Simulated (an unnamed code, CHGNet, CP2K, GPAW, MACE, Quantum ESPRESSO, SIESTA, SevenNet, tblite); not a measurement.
**Running CuH2SeO5 (P-1) (72 atoms) with SIESTA**

Wanted: SIESTA inputs and outputs for CuH2SeO5 (P-1) (72 atoms), checked against a plane-wave reference.

Calculated with SIESTA 5.4.2; the method is named at each step.

In doubt: a PseudoDojo file used here is known to give poor structures and forces (steps 2, 3), which bears on pressures, cells, forces and phonons.

## Step 1: Starting point

The cell holds 72 atoms: 8 Cu, 16 H, 8 Se and 40 O. Cell: a = 10.251 Å, b = 11.042 Å, c = 7.464 Å, α = 104.0°, β = 106.5°, γ = 97.2°. It derives from CuH2SeO5 (P-1), repeated 2×2×1. CuH2SeO5, space group P-1, structure from the Crystallography Open Database, 2 x 2 x 1 conventional cells; every coordinate displaced by a Gaussian of 0.02 Å; bonds to H set to neutron lengths (C-H 1.089, N-H 1.015, O-H 0.983, B-H 1.19 Å) where the listed ones are shorter. Then every atom was moved at random, 0.05 Å r.m.s. a Cartesian component (hydrogen 0.6 of that).

The yardstick, on the same geometry:

```
method                 : Kohn-Sham DFT, PBE, SSSP efficiency 1.3.0 pseudopotentials, plane waves (Quantum ESPRESSO 7.5); sssp-pbe-1.3.0-efficiency, cutoffs 60/480 Ry, Γ point
r.m.s. force component : 2.06 eV/Å
longest force          : 11.03 eV/Å
pressure               : 8.54 GPa
time                   : 3.4 min on 4 MPI ranks of Arm Neoverse V2, shared host
CPU time               : 14 min
```

## Step 2: PBE, DZP, shift 0.01 Ry, mesh 500 Ry

Method: Kohn-Sham DFT, PBE, PseudoDojo 0.4.1 norm-conserving pseudopotentials (converted to PSML), numerical atomic orbitals (DZP), diagonalisation.

The .psml files are PseudoDojo norm-conserving potentials that we converted to this format, checked against plane waves on the same files for H, C, O, Si, Ge and Ca alone.

input.fdf

```
SystemLabel cell
NumberOfAtoms 72
NumberOfSpecies 4
%block ChemicalSpeciesLabel
  1 29 Cu
  2 1 H
  3 34 Se
  4 8 O
%endblock ChemicalSpeciesLabel
LatticeConstant 1.0 Ang
%block LatticeVectors
  10.25060 0.00000 0.00000
  -1.37915 10.95553 0.00000
  -2.12233 -2.09052 6.84352
%endblock LatticeVectors
PAO.BasisSize DZP
PAO.EnergyShift 0.01 Ry
XC.Functional GGA
XC.Authors PBE
MeshCutoff 500 Ry
%block kgrid_Monkhorst_Pack
  1 0 0 0.0
  0 1 0 0.0
  0 0 1 0.0
%endblock kgrid_Monkhorst_Pack
SolutionMethod diagon
OccupationFunction FD
ElectronicTemperature 580 K
SCF.Mixer.Method Pulay
SCF.Mixer.Weight 0.05
SCF.Mixer.History 8
SCF.Mix Hamiltonian
MaxSCFIterations 300
SCF.DM.Tolerance 1e-04
SCF.H.Tolerance 1.0e-3 eV
WriteForces T
Write.HirshfeldPop T
Write.VoronoiPop T
Write.DM F
Write.H F
XML.Write F
AtomicCoordinatesFormat Fractional
%block AtomicCoordinatesAndAtomicSpecies
  0.99268 0.24817 0.99933 1
  0.26290 0.00907 0.51847 1
  0.26603 0.34929 0.18290 2
  0.23046 0.16022 0.81121 2
  0.19844 0.23586 0.27128 2
  0.29430 0.26582 0.72895 2
  0.03485 0.43522 0.72781 3
  0.47455 0.07366 0.27520 3
  0.19433 0.30711 0.20872 4
  0.31683 0.18584 0.79256 4
  0.10411 0.08758 0.87600 4
  0.39448 0.41374 0.10464 4
  0.08792 0.32908 0.84259 4
  0.41608 0.16812 0.13525 4
  0.14529 0.10509 0.36767 4
  0.36237 0.39306 0.63542 4
  0.09449 0.40958 0.54857 4
  0.40340 0.08699 0.46096 4
  0.99707 0.74804 0.97792 1
  0.25821 0.50566 0.50793 1
  0.26969 0.83705 0.17560 2
  0.22327 0.64883 0.81253 2
  0.20690 0.74153 0.26789 2
  0.29957 0.75815 0.73057 2
  0.03697 0.93620 0.73921 3
  0.46846 0.55958 0.27297 3
  0.18482 0.80707 0.21121 4
  0.31584 0.69510 0.79375 4
  0.10300 0.57788 0.87429 4
  0.41081 0.92055 0.12618 4
  0.09188 0.83266 0.85585 4
  0.41878 0.67656 0.14192 4
  0.12629 0.59997 0.34926 4
  0.36679 0.90523 0.65497 4
  0.07995 0.91010 0.55270 4
  0.41019 0.58602 0.46472 4
  0.50191 0.25327 0.00374 1
  0.75888 0.01146 0.52140 1
  0.76621 0.34557 0.18290 2
  0.73213 0.16105 0.82945 2
  0.70444 0.23564 0.26661 2
  0.79141 0.26839 0.72766 2
  0.53219 0.43612 0.72660 3
  0.96395 0.06188 0.25885 3
  0.69220 0.30486 0.20719 4
  0.80684 0.19235 0.77237 4
  0.59722 0.07573 0.87508 4
  0.90727 0.41862 0.12925 4
  0.58220 0.33647 0.84810 4
  0.90087 0.16762 0.15376 4
  0.63052 0.10298 0.33877 4
  0.85520 0.40524 0.65983 4
  0.59451 0.41611 0.55063 4
  0.90536 0.08676 0.45522 4
  0.49050 0.74146 0.99002 1
  0.74868 0.50642 0.51410 1
[... 12 atom lines left out ...]
  0.64104 0.60080 0.35769 4
  0.85626 0.89837 0.64905 4
  0.59291 0.90487 0.55791 4
  0.89818 0.58950 0.46259 4
%endblock AtomicCoordinatesAndAtomicSpecies
```

Launch:

```
> OMP_NUM_THREADS=1 mpirun -np 2 siesta < input.fdf > output.txt
```

What it wrote:

```text
Version         : 5.4.2
reinit: System Name:
reinit: System Label: cell
initatom: Reading input for the pseudopotentials and atomic orbitals ----------
Species number:   1 Atomic number:   29 Label: Cu
Species number:   2 Atomic number:    1 Label: H
Species number:   3 Atomic number:   34 Label: Se
Species number:   4 Atomic number:    8 Label: O
Ground state valence configuration (from tables):   4s01  4p00  3d10  4f00
Ground state valence configuration (from tables):   1s01  2p00  3d00  4f00
Ground state valence configuration (from tables):   4s02  4p04  4d00  4f00
Ground state valence configuration (from tables):   2s02  2p04  3d00  4f00
---- Processing specs for species: Cu
GGA--PBE XC_GGA_X_PBE--XC_GGA_C_PBE pb
Semicore shell(s) with  8 electrons included in the valence for Cu
---- Processing specs for species: H
GGA--PBE XC_GGA_X_PBE--XC_GGA_C_PBE pb
---- Processing specs for species: Se
GGA--PBE XC_GGA_X_PBE--XC_GGA_C_PBE pb
Semicore shell(s) with 10 electrons included in the valence for Se
---- Processing specs for species: O
GGA--PBE XC_GGA_X_PBE--XC_GGA_C_PBE pb
Semicore shell(s): 3s 3p
Fallback to non-perturbative polarization scheme for Cu
Please see the manual if this is not desired in principle
Semicore shell(s): 3d
Fallback to non-perturbative polarization scheme for Se
Please see the manual if this is not desired in principle
Cu pseudopotential only contains V_ls up to l=2 -- lmxkb reset.
H pseudopotential only contains V_ls up to l=1 -- lmxkb reset.
Se pseudopotential only contains V_ls up to l=2 -- lmxkb reset.
O pseudopotential only contains V_ls up to l=2 -- lmxkb reset.
Using PAO.SplitTailNorm
%block ChemicalSpeciesLabel
    1   29 Cu                      # Species index, atomic number, species label
    2    1 H                       # Species index, atomic number, species label
    3   34 Se                      # Species index, atomic number, species label
[... lines left out ...]
Total number of electrons:   536.000000
[... lines left out ...]
       -2.122330   -2.090520    6.843520
outcell: Cell vector modules (Ang)   :   10.250600   11.041997    7.463801
outcell: Cell angles (23,13,12) (deg):    104.0270    106.5200     97.1750
outcell: Cell volume (Ang**3)        :    768.5325
Gamma-point calculation with interaction between periodic images
Gamma-point calculation with interaction between periodic images
Some features might not work optimally:
Some features might not work optimally:
e.g. DM initialization from atomic data
e.g. DM initialization from atomic data
new_DM -- step:     1
Initializing Density Matrix...
Attempting to read DM from file... Failed...
DM filled with atomic data:
InitMesh: MESH = 144 x 144 x 96 = 1990656
InitMesh: Mesh cutoff (required, used) =   500.000   522.042 Ry
stepf: Fermi-Dirac step function
        iscf     Eharris(eV)        E_KS(eV)     FreeEng(eV)     dDmax    Ef(eV) dHmax(eV)
   scf:    1   -79849.285301   -83889.539491   -83890.210686  1.541174  1.781733116.342187
   scf:    2   -86366.187408   -85610.648466   -85610.805776  2.686854 -1.124262 44.006957
   scf:    3   -85557.522926   -85668.702589   -85668.816801  1.032632 -2.220778 52.094506
   scf:    4   -85750.968480   -85744.526935   -85744.780119  0.539376 -2.613950 24.967358
[...]
scf:   42   -85812.175077   -85812.175081   -85812.465805  0.000019 -4.818813  0.001094
   scf:   43   -85812.175073   -85812.175077   -85812.465805  0.000035 -4.818782  0.000947
SCF Convergence by DM+H criterion
max |DM_out - DM_in|         :     0.0000349301
max |H_out - H_in|      (eV) :     0.0009468252
SCF cycle converged after 43 iterations
Using DM_out to compute the final energy and forces
siesta: E_KS(eV) =           -85812.1751
siesta: E_KS - E_eggbox =    -85812.1751
siesta: Atomic forces (eV/Ang):
     1    0.623364    0.475864   -0.058994
     2   -2.485337   -1.145806   -0.470141
     3    4.262727    1.601787   -1.115445
[...]
71    8.118066    0.538297   -9.574062
    72   -0.141590    0.588281    1.180333
----------------------------------------
   Tot    0.000728   -0.005982   -0.008528
----------------------------------------
   Max   12.160873
   Res    2.627322    sqrt( Sum f_i^2 / 3N )
----------------------------------------
   Max   12.160873    constrained
Stress tensor Voigt[x,y,z,yz,xz,xy] (kbar):     -221.23     -133.91     -162.46        9.35       15.26      -18.56
(Free)E + p*V (eV/cell)   -85729.7055
Target enthalpy (eV/cell)   -85812.4658
siesta: Program's energy decomposition (eV):
siesta: Ebs     =    -14832.405354
siesta: Eions   =    105122.456745
siesta: Ena     =      7192.745897
siesta: Ekin    =     48543.023420
siesta: Enl     =    -21790.848008
siesta: DEna    =       356.165691
siesta: DUscf   =        58.808380
siesta: Ex      =    -14226.849298
siesta: Ec      =      -822.764414
siesta: Exc     =    -15049.613712
siesta: Eharris =    -85812.175073
siesta: Etot    =    -85812.175077
siesta: FreeEng =    -85812.465805
siesta: Final energy (eV):
siesta:  Band Struct. =  -14832.405354
siesta:       Kinetic =   48543.023420
siesta:       Hartree =   34402.709484
siesta:         Exch. =  -14226.849298
siesta:         Corr. =    -822.764414
siesta:   Exch.-corr. =  -15049.613712
siesta:  Ion-electron = -117949.109305
siesta:       Ion-ion =  -35759.184964
siesta:         Total =  -85812.175077
siesta:         Fermi =      -4.818782
siesta: Stress tensor (static) (eV/Ang**3):
siesta:    -0.138079   -0.011585    0.009524
siesta:    -0.011585   -0.083581    0.005835
siesta:     0.009525    0.005835   -0.101398
siesta: Cell volume =        768.532468 Ang**3
siesta: Pressure (static):
siesta:                Solid            Molecule  Units
siesta:           0.00117285          0.00113382  Ry/Bohr**3
siesta:           0.10768622          0.10410255  eV/Ang**3
siesta:         172.53234028        166.79067835  kBar
    Orbital volume contribution        =          19.518815 eV
    (Free)E + p_basis*V_orbitals       =      -85792.946990 eV
    (Free)Eharris+ p_basis*V_orbitals  =      -85792.946986 eV
Hirshfeld Atomic Populations:
Atom #   charge [q] valence [e]  Species
     1     0.620686   18.379314  Cu
     2     0.617324   18.382676  Cu
     3     0.036278    0.963722  H
     4     0.042437    0.957563  H
     5     0.061339    0.938661  H
[...]
7     0.653087   15.346913  Se
     8     0.654855   15.345145  Se
     9    -0.217614    6.217614  O
    10    -0.190149    6.190149  O
    11    -0.291384    6.291384  O
[...]
19     0.637269   18.362731  Cu
[...]
25     0.645439   15.354561  Se
[...]
--------------------
 Total    -0.000003
Voronoi Atomic Populations:
Atom #   charge [q] valence [e]  Species
[...]
55     0.769593   18.230407  Cu
    56     0.711876   18.288124  Cu
[...]
59     0.073630    0.926370  H
    60     0.057111    0.942889  H
    61     0.803763   15.196237  Se
    62     0.793604   15.206396  Se
[...]
71    -0.351157    6.351157  O
    72    -0.396687    6.396687  O
--------------------
 Total    -0.000003
```

Banners, paths, timers and routine set-up lines are dropped from the logs unmarked, and long logs keep their key lines alone; longer cuts are marked.

Numbers from this run, and their distance from the reference:

- r.m.s. force component: 2.627 eV/Å
- r.m.s. difference of force components: 1095 meV/Å
- longest difference of force vectors: 3496 meV/Å
- force difference over r.m.s. force: 53.14 %
- slope of forces against the reference's: 1.172
- correlation of force components: 0.9191
- pressure: 17.25 GPa
- pressure difference: 8.713 GPa

This run lies far from the reference in forces at the same functional. Basis and potentials both differ; the latter hold 536 valence electrons against the reference's 392.

Length of the force difference by element (eV/Å):

| element | atoms | mean | most |
| --- | --- | --- | --- |
| Cu | 8 | 0.13 | 0.25 |
| H | 16 | 0.43 | 0.51 |
| O | 40 | 2.3 | 3.5 |
| Se | 8 | 0.85 | 1.1 |

The surroundings of O51, which bears the longest force, nearest first, numbered as they follow in the input and with coordinates relative to it.

| atom | x | y | z | distance (Å) | bonds | Hirshfeld charge (e) | Fx | Fy | Fz (eV/Å) |
| --- | --- | --- | --- | --- | --- | --- | --- | --- | --- |
| O51 | 0.00 | 0.00 | 0.00 | 0.00 | 2 | -0.25 | 12.16 | 1.65 | 4.55 |
| Se8 | -1.42 | -0.19 | -0.44 | 1.50 | 4 | 0.65 | -10.25 | -3.43 | -4.42 |
| H41 | 0.73 | 1.60 | -0.49 | 1.83 | 1 | 0.07 | 0.64 | -0.49 | 0.26 |
| Cu38 | 1.05 | -1.38 | 1.25 | 2.14 | 5 | 0.61 | -0.69 | -0.67 | -0.55 |
| O14 | -1.86 | 1.14 | -1.39 | 2.59 | 2 | -0.30 | -1.61 | 1.27 | -0.29 |
| O30 | -1.55 | -1.55 | -1.45 | 2.63 | 1 | -0.33 | -0.48 | -1.18 | -0.74 |
| O45 | 0.63 | 2.49 | -0.90 | 2.72 | 3 | -0.21 | -4.54 | -1.30 | 0.82 |
| O18 | -2.57 | -0.43 | 0.84 | 2.73 | 2 | -0.33 | 0.95 | 1.43 | 1.57 |
| O54 | 2.59 | -0.42 | 0.80 | 2.74 | 2 | -0.33 | -0.52 | 0.52 | 1.61 |

Forces lie 53 % from the reference's.

The difference per atom is largest on O (2.3 eV/Å on average, against 0.85 on Se).

## Step 3: PBE, SZP, shift 0.01 Ry, mesh 500 Ry

Method: Kohn-Sham DFT, PBE, PseudoDojo 0.4.1 norm-conserving pseudopotentials (converted to PSML), numerical atomic orbitals (SZP), diagonalisation.

input.fdf: that of step 2 with these lines changed.

```diff
@@ -15,3 +15,3 @@
 %endblock LatticeVectors
-PAO.BasisSize DZP
+PAO.BasisSize SZP
 PAO.EnergyShift 0.01 Ry
```

What it wrote:

```text
Version         : 5.4.2
reinit: System Name:
reinit: System Label: cell
initatom: Reading input for the pseudopotentials and atomic orbitals ----------
Species number:   1 Atomic number:   29 Label: Cu
Species number:   2 Atomic number:    1 Label: H
Species number:   3 Atomic number:   34 Label: Se
Species number:   4 Atomic number:    8 Label: O
Ground state valence configuration (from tables):   4s01  4p00  3d10  4f00
Ground state valence configuration (from tables):   1s01  2p00  3d00  4f00
[... lines left out ...]
        iscf     Eharris(eV)        E_KS(eV)     FreeEng(eV)     dDmax    Ef(eV) dHmax(eV)
[... lines left out ...]
SCF Convergence by DM+H criterion
[... lines left out ...]
SCF cycle converged after 43 iterations
[... lines left out ...]
   Max   14.324994
[... lines left out ...]
   Max   14.324994    constrained
Stress tensor Voigt[x,y,z,yz,xz,xy] (kbar):     -268.96     -178.52     -194.61       14.99       17.27      -24.56
[... lines left out ...]
siesta: FreeEng =    -85778.478636
[... lines left out ...]
siesta:         Fermi =      -4.897476
[... lines left out ...]
siesta:           0.00145492          0.00136402  Ry/Bohr**3
siesta:           0.13358431          0.12523820  eV/Ang**3
siesta:         214.02566256        200.65371557  kBar
    Orbital volume contribution        =          16.621693 eV
    (Free)E + p_basis*V_orbitals       =      -85761.856943 eV
    (Free)Eharris+ p_basis*V_orbitals  =      -85761.856946 eV
Hirshfeld Atomic Populations:
Atom #   charge [q] valence [e]  Species
     1     0.595111   18.404889  Cu
     2     0.595726   18.404274  Cu
     3     0.041605    0.958395  H
     4     0.047215    0.952785  H
     5     0.067004    0.932996  H
[...]
7     0.694592   15.305408  Se
     8     0.697610   15.302390  Se
     9    -0.245198    6.245198  O
    10    -0.212551    6.212551  O
    11    -0.297611    6.297611  O
[...]
19     0.612606   18.387394  Cu
[...]
25     0.687439   15.312561  Se
[...]
--------------------
 Total     0.000010
Voronoi Atomic Populations:
Atom #   charge [q] valence [e]  Species
[...]
55     0.729636   18.270364  Cu
    56     0.686253   18.313747  Cu
[...]
59     0.071276    0.928724  H
    60     0.052430    0.947570  H
    61     0.910860   15.089140  Se
    62     0.900070   15.099930  Se
[...]
71    -0.362320    6.362320  O
    72    -0.400410    6.400410  O
--------------------
 Total     0.000010
```

Against the reference:

* r.m.s. force component: 3.272 eV/Å
* r.m.s. difference of force components: 1841 meV/Å
* longest difference of force vectors: 5783 meV/Å
* force difference over r.m.s. force: 89.37 %
* slope of forces against the reference's: 1.363
* correlation of force components: 0.8577
* pressure: 21.4 GPa
* pressure difference: 12.86 GPa

This is a coarse setting, run to see what it loses.

Against the first run (53 %), the force difference from the reference is 89 %, with 640 basis functions against 896: the smaller basis costs accuracy.

(Part 1 of 2 ends here.)

[Also dropped from logs without a mark: logging warnings of Python, and SIESTA's first energy breakdown and zero terms.]

[Logs are printed without paths, hosts, clocks, repeated set-up lines and the standing remarks that a program may print on its own settings, such as how far it seeks lower states.]

[Hosts, paths, dates, database ids (printed as entryN), source tags and the programs' standing remarks are cut or masked in the printed files.]

[In the cut log the line «Semicore shell(s)» belongs to another species than the heading above it.]
